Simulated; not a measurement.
**AlAs (F-43m): refractive index against wavelength**

The refractive index of AlAs (F-43m) below the direct gap (2.05 eV on the mesh) is read from one computed spectrum, n = √(Re ε).

The structure is cubic, space group F-43m (No. 216). Conventional cell: a = 5.661 Å, b = 5.661 Å, c = 5.661 Å, α = 90.00°, β = 90.00°, γ = 90.00°. Around As on site c lie 4 Al at 2.45 Å. Around Al on site a lie 4 As at 2.45 Å.

Method: PBE, independent particles, k-mesh 8×8×8 with interpolation inside its cells, Gaussian parameter 0.1 eV.

Launch of the response step: `dft run input.yaml --threads 4 --pin off --max-ram 8192MiB --backend cpu --events-out ev --progress --plain --runs-dir out`. The run took 5 s, on 4 threads of Arm Neoverse V1 (shared host).

| wavelength (nm) | photon energy E (eV) | n |
| --- | --- | --- |
| 3000 | 0.413 | 3.1551 |
| 2000 | 0.620 | 3.1722 |
| 1550 | 0.800 | 3.1933 |
| 1310 | 0.946 | 3.2152 |
| 1064 | 1.165 | ? |
| 850 | 1.459 | 3.3321 |

In the single-oscillator model n² − 1 = E₀E_d/(E₀² − E²), so 1/(n² − 1) = E₀/E_d − E²/(E₀E_d) is linear in E².

Working, on the rows shown:

| x = E² (eV²) | y = 1/(n² − 1) |
| --- | --- |
| 0.170801 | 0.111674 |
| 0.384302 | 0.110341 |
| 0.639837 | 0.108729 |
| 0.895757 | 0.107095 |
| 2.12762 | 0.0989816 |

Means: x̄ = 0.84366, ȳ = 0.10736. Σ(x − x̄)(y − ȳ) = -0.01532, Σ(x − x̄)² = 2.357. Slope = -0.01532 / 2.357 = -0.006502; intercept = ȳ − slope · x̄ = 0.11285. Turned back into n, the line misses the rows shown by at most 0.00094.

Predict the last column of the withheld row from the fit.

At x = 1.3578 the line gives y = 0.10402, that is 3.2578. The run gave 3.2566, so the interpolation is off by 0.0012, 0.7 % of the range in the table.

Refitted with all rows, the slope is -0.006487 and the intercept 0.11285. These give E₀ = √(intercept/−slope) = 4.17 eV and E_d = E₀/intercept = 37.0 eV; E₀ is 2.0 times the direct gap. The electronic limit at long wavelengths, without lattice vibrations, is n = √(1 + 1/intercept) = 3.140. Excitons are left out and so are local fields; PBE gaps are as a rule too small. Spin-orbit coupling is left out.
